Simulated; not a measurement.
# Second-order optical response of MoSeS (model structure)

How strongly does MoSeS (model structure) double the frequency of light? The cell was made here by substitution or stacking, whether or not such a phase is known.

Calculated with an electronic-structure code; DFT, PBE, plane-wave PAW, default files, scalar-relativistic, independent-particle optical response without local fields.

## (1) Set-up

The cell holds 3 atoms: 1 Mo, 1 Se and 1 S. Cell: a = 3.188 Å, b = 3.188 Å, c = 30.127 Å, α = 90.0°, β = 90.0°, γ = 120.0°. All W replaced by Mo in a single layer of WSeS. Vacuum lies along c. The height across the vacuum is the one that the program set for its solve, not the one typed.

## (2) Relaxation

The structure was built or cut out here, so it is relaxed before any spectrum is computed.

This step: DFT, PBE, plane-wave PAW, default files, scalar-relativistic, relaxation.

File input.yaml:

```yaml
crystal:
  lattice:
    - [3.18768302, 0.0, 0.0]
    - [-1.59384151, 2.76061448, 0.0]
    - [0.0, 0.0, 19.22355968]
  atoms:
    - { symbol: Mo, position: [0.0, 0.0, 0.49562623] }
    - { symbol: Se, position: [0.33333333, 0.66666667, 0.58228409] }
    - { symbol: S, position: [0.33333333, 0.66666667, 0.41771591] }
  periodic: [true, true, false]
kpoints:
  mp_grid: { grid: [10, 10, 1] }
scf:
  occupations: { method: fermi_dirac, width: 0.05 }
hamiltonian:
  xc: pbe
  pseudopotentials: { kind: paw }
output:
  forces: true
  stress: true
relax:
  f_tol: 0.02
  max_steps: 50
  cell: {}
```

On the command line:

```sh
dft run input.yaml --threads 4 --pin off --max-ram 8192MiB --backend cpu --events-out ev --progress --plain --runs-dir out
```

Numbers of over 12 decimals in the logs are rounded to 6 here.

The program printed:

```text
[...]
F+E_penalty+E_count = -11329.49436177 eV   max|allowed force component| = 5.560e-3 eV/Å   (the final SCF, on the basis selected at the relaxed cell)
  cell:  # Å, volume = 275.6807 Å³
    - [3.250564, 0, 0]
    - [-1.625282, 2.815071, 0]
    - [0, 0, 30.127172]
  atoms:
    - { symbol: Mo, position: [0, 4.934324549294138e-17, 0.316162] }
    - { symbol: Se, position: [0.333333, 0.666667, 0.372723] }
    - { symbol: S, position: [0.333333, 0.666667, 0.265445] }
[key lines of the parts left out:]
SCF converged after 10 iterations
Free energy (F): -11329.494362 eV
Fermi energy:    -4.825953 eV
P = ½ c Tr σ = 0.0396 N/m
```

The job ended after 6.1 s (4 threads of Intel Xeon 6975P-C (Granite Rapids), shared host; peak memory 0.75 GiB; 22 s of CPU time).

With the open boundary the program solves in a cell lengthened to 30.1 Å along the normal; volumes below are of that cell.

The steps of the relaxation:

```
step  energy less that of the first step (eV)  largest force component (eV/Å)  volume (Å³)
   1                                   0.0000                          1.0977       265.12
   2                                  -0.0789                          0.5905       275.26
   3                                  -0.0908                          0.0906       277.65
   4                                  -0.0920                          0.0057       275.68
  5*                                  -0.0923                          0.0056       275.68
```

Relaxation steps marked * repeat the geometry before them on a plane-wave basis chosen anew for their cell, so energy and pressure can jump there.

Forces are held to the 6 operations that the run works with; a distortion that breaks them can't arise in this run.

```
cell as run  before  after  change
      a (Å)   3.188  3.251  +2.0 %
      b (Å)   3.188  3.251  +2.0 %
```

The atoms that moved most (Å, along periodic axes as changes of fractional coordinates times the final cell, across vacuum about the mean position):

```
atom     dx     dy      dz  length
 Se2  0.000  0.000   0.036   0.036
  S3  0.000  0.000  -0.033   0.033
```

The relaxed structure:

```xyz
3
Lattice="3.2506 0.0000 0.0000 -1.6253 2.8151 0.0000 0.0000 0.0000 30.1272" Properties=species:S:1:pos:R:3
Mo    0.0000    0.0000    9.5251
Se    0.0000    1.8767   11.2291
S     0.0000    1.8767    7.9971
```

The relaxation ends with a largest force component of 0.0056 eV/Å.

## (3) Ground state and bands

The self-consistent density comes first; it also tells whether there is a gap, which decides the occupations and the need for a Drude term.

This step: DFT, PBE, plane-wave PAW, default files, scalar-relativistic, ground state.

File input.yaml:

```yaml
crystal:
  lattice:
    - [3.2505637902, 0.0, 0.0]
    - [-1.6252818951, 2.8150708189, 0.0]
    - [0.0, 0.0, 30.1271724593]
  atoms:
    - { symbol: Mo, position: [0.0, 0.0, 0.3161618416] }
    - { symbol: Se, position: [0.3333333333, 0.6666666667, 0.3727228367] }
    - { symbol: S, position: [0.3333333333, 0.6666666667, 0.2654451756] }
  periodic: [true, true, false]
kpoints:
  mp_grid: { grid: [9, 9, 1] }
  band_path:
    path:
      - [0.0, 0.0, 0.0]
      - [0.5, 0.0, 0.0]
      - [0.33333333, 0.33333333, 0.0]
      - [0.0, 0.0, 0.0]
    npoints: 20
scf:
  occupations: { method: fermi_dirac, width: 0.05 }
  n_extra_bands: 7
hamiltonian:
  xc: pbe
  pseudopotentials: { kind: paw }
output:
  forces: true
  stress: true
  populations: true
  write_bands: true
```

The program printed:

```text
[...]
Crystal: 3 atoms, lattice volume = 275.681 Å³
Basis set: ecut = 420 eV, 5489 PW (Γ), exchange–correlation on 48×48×432 points (8 copies of the dense FFT grid, shifted against one another)
Bands: 25, of which v1, the nominal top of the filled ones, is band 18 counted from 1 (17 counted from 0)
[...]
k-points: 12 of 81 (time reversal used)
[...]
SCF 1 converged in 9 iterations: F = -11329.494281 eV  dr2 = 1.53e-8
[...]
SCF converged after 9 iterations
Free energy (F): -11329.494281 eV
[...]
Fermi energy:    -4.851066 eV
[...]
```

The job ended after 3.7 s (4 threads; peak memory 0.85 GiB).

Numbers from this step:

* free energy: -11329.4943 eV
* Fermi energy: -4.851 eV
* gap by band count: 1.558 eV
* electrons: 36
* symmetry operations: 6
* gap on the path: 1.558 eV
* least direct gap on the path: 1.568 eV

There is a gap, 1.56 eV on the path. The cell is left with forces up to 0.01 eV/Å after its relaxation.

## (4) Spectrum

With the density converged, the vertical transitions are summed over the zone.

This step: DFT, PBE, plane-wave PAW, default files, scalar-relativistic, independent-particle optical response without local fields.

input.yaml, the sections that differ from step 3:

```yaml
kpoints:
  mp_grid: { grid: [9, 9, 1] }
scf:
  occupations: { method: fixed }
output:
  optics:
    e_range: [0, 15]
    de: 0.05
    sigma: 0.05
    nscf_kmesh: { grid: [18, 18, 1] }
    bands: { spectra_wanted_up_to: 15 }
# crystal, hamiltonian: as in step 3
```

The program printed:

```text
[...]
Crystal: 3 atoms, lattice volume = 275.681 Å³
Basis set: ecut = 420 eV, 5489 PW (Γ)
Bands: 22, of which v1, the nominal top of the filled ones, is band 18 counted from 1 (17 counted from 0)
Symmetry: 6 space group operations
[...]
k-points: 12 of 81 (time reversal used)
[...]
SCF iter   1: F=—  HF=-11329.496805 eV  |F-HF|=—  |Δ(HF+E_count)|=         —  Δρ=2.91e-3  dr2=1.42e-1  ethr=1.77e-3  ⟨swp⟩=7.5  Hψ=1461  notcnv=0  defer=23
[...]
SCF iter  12: F=-11329.494341 eV  HF=-11329.494341 eV  |F-HF|=9.82e-11  |Δ(HF+E_count)|=  2.18e-11  Δρ=3.40e-8  dr2=5.53e-12  ethr=1.00e-12  ⟨swp⟩=9.8  Hψ=1657  notcnv=0
SCF 1 converged in 12 iterations: F = -11329.494341 eV  dr2 = 5.53e-12
[...]
NSCF: frozen V_eff on 37 k-points
[...]
output.optics: what the bands over the 67 summed would add to eps1, eps2 and the energy-loss function is held between a lower and an upper bound (7 Lanczos steps). eps1, eps2 and their loss function (loss_summed_bands) are given on every row as the summed bands alone make them. Along an axis, on a row where the two bounds hold the loss function to about 1 % of the greater of itself and 0.5 % of |1/eps|, its cell (loss_completed) is given, with the completed eps1 and eps2 that it is formed of (a cell that is left empty reads nan in the table and null in the record). The two bounds hold it so along every axis on all 301 rows up to 15.000 eV. [rest of the remark cut]
SCF converged after 12 iterations
Free energy (F): -11329.494341 eV
[...]
Internal energy: -11329.494341 eV  (E = F + TS)
E sigma→0 (E₀):  -11329.494341 eV
Fermi energy:    -5.644880 eV
[...]
--- Band table (eV; the first three rows and the last of 12) ---
  k-point 0: bands = [... 14 lower, -7.5339, -6.8411, -6.8411, -5.6449, -2.8415, -2.8415, -2.5189, -2.5189]
  k-point 1: bands = [... 14 lower, -7.9106, -7.0580, -6.7227, -5.7233, -3.1784, -3.0231, -2.7974, -2.5212]
  k-point 2: bands = [... 14 lower, -7.9410, -7.1726, -6.9419, -6.1455, -3.6989, -3.2198, -2.9509, -2.0363]
  k-point 11: bands = [... 14 lower, -9.0931, -8.5178, -7.7347, -5.6557, -4.0873, -2.8067, -2.3445, -1.0546]
```

Elapsed: 26 s, on 4 threads; peak memory 1.5 GiB.

Reading the cycles: dr2 is the Hartree energy of the density residual (eV), the measure of convergence; HF is the Harris–Foulkes estimate of the energy, which meets the free energy F at convergence.

Read-outs, printed or worked out from the files:

| Quantity | Value |
| --- | --- |
| static polarisability along x | 7.964 Å |
| onset (0.5 % absorbance, or the direct gap if higher) | 1.568 eV |
| strongest absorbance peak | 2.913 eV |
| peak absorbance | 30.24 % |
| least direct gap on the mesh | 1.568 eV |
| bands summed | 67 |
| spectra valid up to | 21.50 eV |
| program's estimate of the k-sum error in Im epsilon | 0.16 % |
| electrons in the f-sum | 20.97 |

The absorbance of the free sheet, E ∥ x or y has structure finer than the step of the table below, so its rows give means over 0.5 eV, whole bins alone (the curve runs from 0 to 15 eV). Peaks (eV: height): 2.50: 21.1, 2.90: 30.0, 3.50: 19.5, 4.00: 19.7, 4.85: 18.1, 6.10: 17.4, 10.00: 17.4.

The absorbance of the free sheet, E ∥ x or y by photon energy; means over each step:

photon energy (eV), absorbance of the free sheet, E ∥ x or y (%) and a bar from the least value:
```
      1.0        0.0 
      1.5        1.7 ###
      2.0        5.3 ########
      2.5       16.3 ##########################
      3.0       19.1 ##############################
      3.5       16.7 ##########################
      4.0       17.0 ###########################
      4.5       13.7 #####################
      5.0       15.1 ########################
      5.5       13.7 #####################
      6.0       14.9 #######################
      6.5       10.2 ################
      7.0        7.3 ###########
      7.5        6.1 ##########
      8.0        4.8 #######
      8.5        7.7 ############
      9.0        8.6 #############
      9.5       10.6 #################
     10.0       15.6 ########################
     10.5       15.4 ########################
     11.0       14.2 ######################
     11.5       12.4 ###################
     12.0       10.5 ################
     12.5       10.7 #################
     13.0       10.4 ################
     13.5        8.3 #############
     14.0        8.6 #############
     14.5        7.5 ############
```

## (5) Second-order susceptibility

Perturbation theory gives the static χ(2) as a third derivative of the energy, with local fields and without empty bands; it vanishes with a centre of inversion.

This step: DFT, PBE, plane-wave PAW, default files, scalar-relativistic, static second-order response by perturbation theory.

input.yaml, as its differences from that of step 4:

```diff
@@ -17,8 +17,3 @@
   pseudopotentials: { kind: paw }
-output:
-  optics:
-    e_range: [0, 15]
-    de: 0.05
-    sigma: 0.05
-    nscf_kmesh: { grid: [18, 18, 1] }
-    bands: { spectra_wanted_up_to: 15 }
+dielectric:
+  raman: true
```

The program printed:

```text
[...]
Crystal: 3 atoms, lattice volume = 275.681 Å³
Basis set: ecut = 420 eV, 5489 PW (Γ), exchange–correlation on 48×48×432 points (8 copies of the dense FFT grid, shifted against one another)
Bands: 22, of which v1, the nominal top of the filled ones, is band 18 counted from 1 (17 counted from 0)
[...]
k-points: 25 of 81 (irreducible under 2 space group operations, time reversal used)
[...]
SCF 1 converged in 12 iterations: F = -11329.494281 eV  dr2 = 3.26e-12
[...]
DFPT response loops at Γ: preconditioner auto → none (the input reference at scf.mixing.eps_inf says where Resta's filter doesn't serve); β = 0.50; Broyden in place of MSR1
[...]
Bands: 19, of which v1, the nominal top of the filled ones, is band 18 counted from 1 (17 counted from 0)
k-points: 171
[...]
SCF 1 converged in 8 iterations: F = -11329.484894 eV  dr2 = 2.51e-12
[...]
SCF converged after 12 iterations
Free energy (F): -11329.494281 eV
[...]
Fermi energy:    -5.645017 eV
[...]
ε∞ (high-frequency dielectric tensor):
[...]
α∞ (the layer's polarisability for a field applied outside it; Å, Gaussian; ε∞ is over the cell's 30.127 Å):
[...]
solved inside a basis spanned on kpoints, on 18×18×2 k-points transformed towards the longest dipole: ε∞ is read to err by 1.3e-2, Z* by 1.7e-2 e (field_mesh: kpoints solves on kpoints); Z* is corrected for what the basis lacks
[...]
```

The job ended after 5.6 min (4 threads; peak memory 3.1 GiB).

Numbers from this step:

```
largest chi(2) component at low energy : 16.13 nm pm/V
```

Static second-order susceptibility; symmetry ties some of these components together, cell value times cell height. Chi2, by row:

```
component  χ(2) (nm·pm/V)
      xxy          -16.13
      xxz           -2.35
      yyy           16.13
      yyz           -2.35
      zzz            -0.1
```

## (6) Results

```
gap on the path                                                      : 1.56 eV
least direct gap on the path                                         : 1.57 eV
static polarisability along x                                        : 7.96 Å
onset (0.5 % absorbance, or the direct gap if higher)                : 1.57 eV
strongest absorbance peak                                            : 2.91 eV
peak absorbance                                                      : 30.2 %
largest chi(2) component at low energy (second-order susceptibility) : 16.1 nm pm/V
```

The largest component at low energy is 16.1 nm pm/V. In the base spectrum excitons and phonon-assisted transitions are missing, and so are local fields; PBE gaps are as a rule too small, which pulls the onset down and the polarisability up. In the base run ε includes the program's bounded estimate of what the bands above those summed add. In the base run the cell is 30.1 Å high, and the in-plane polarisability is (ε − 1) times that height over 4π; a run in another cell uses its own height.

[Logs are printed without paths, hosts, clocks, repeated set-up lines and the standing remarks that a program may print on its own settings, such as how far it seeks lower states.]

[Hosts, paths, dates, database ids (printed as entryN), source tags and the programs' standing remarks are cut or masked in the printed files.]
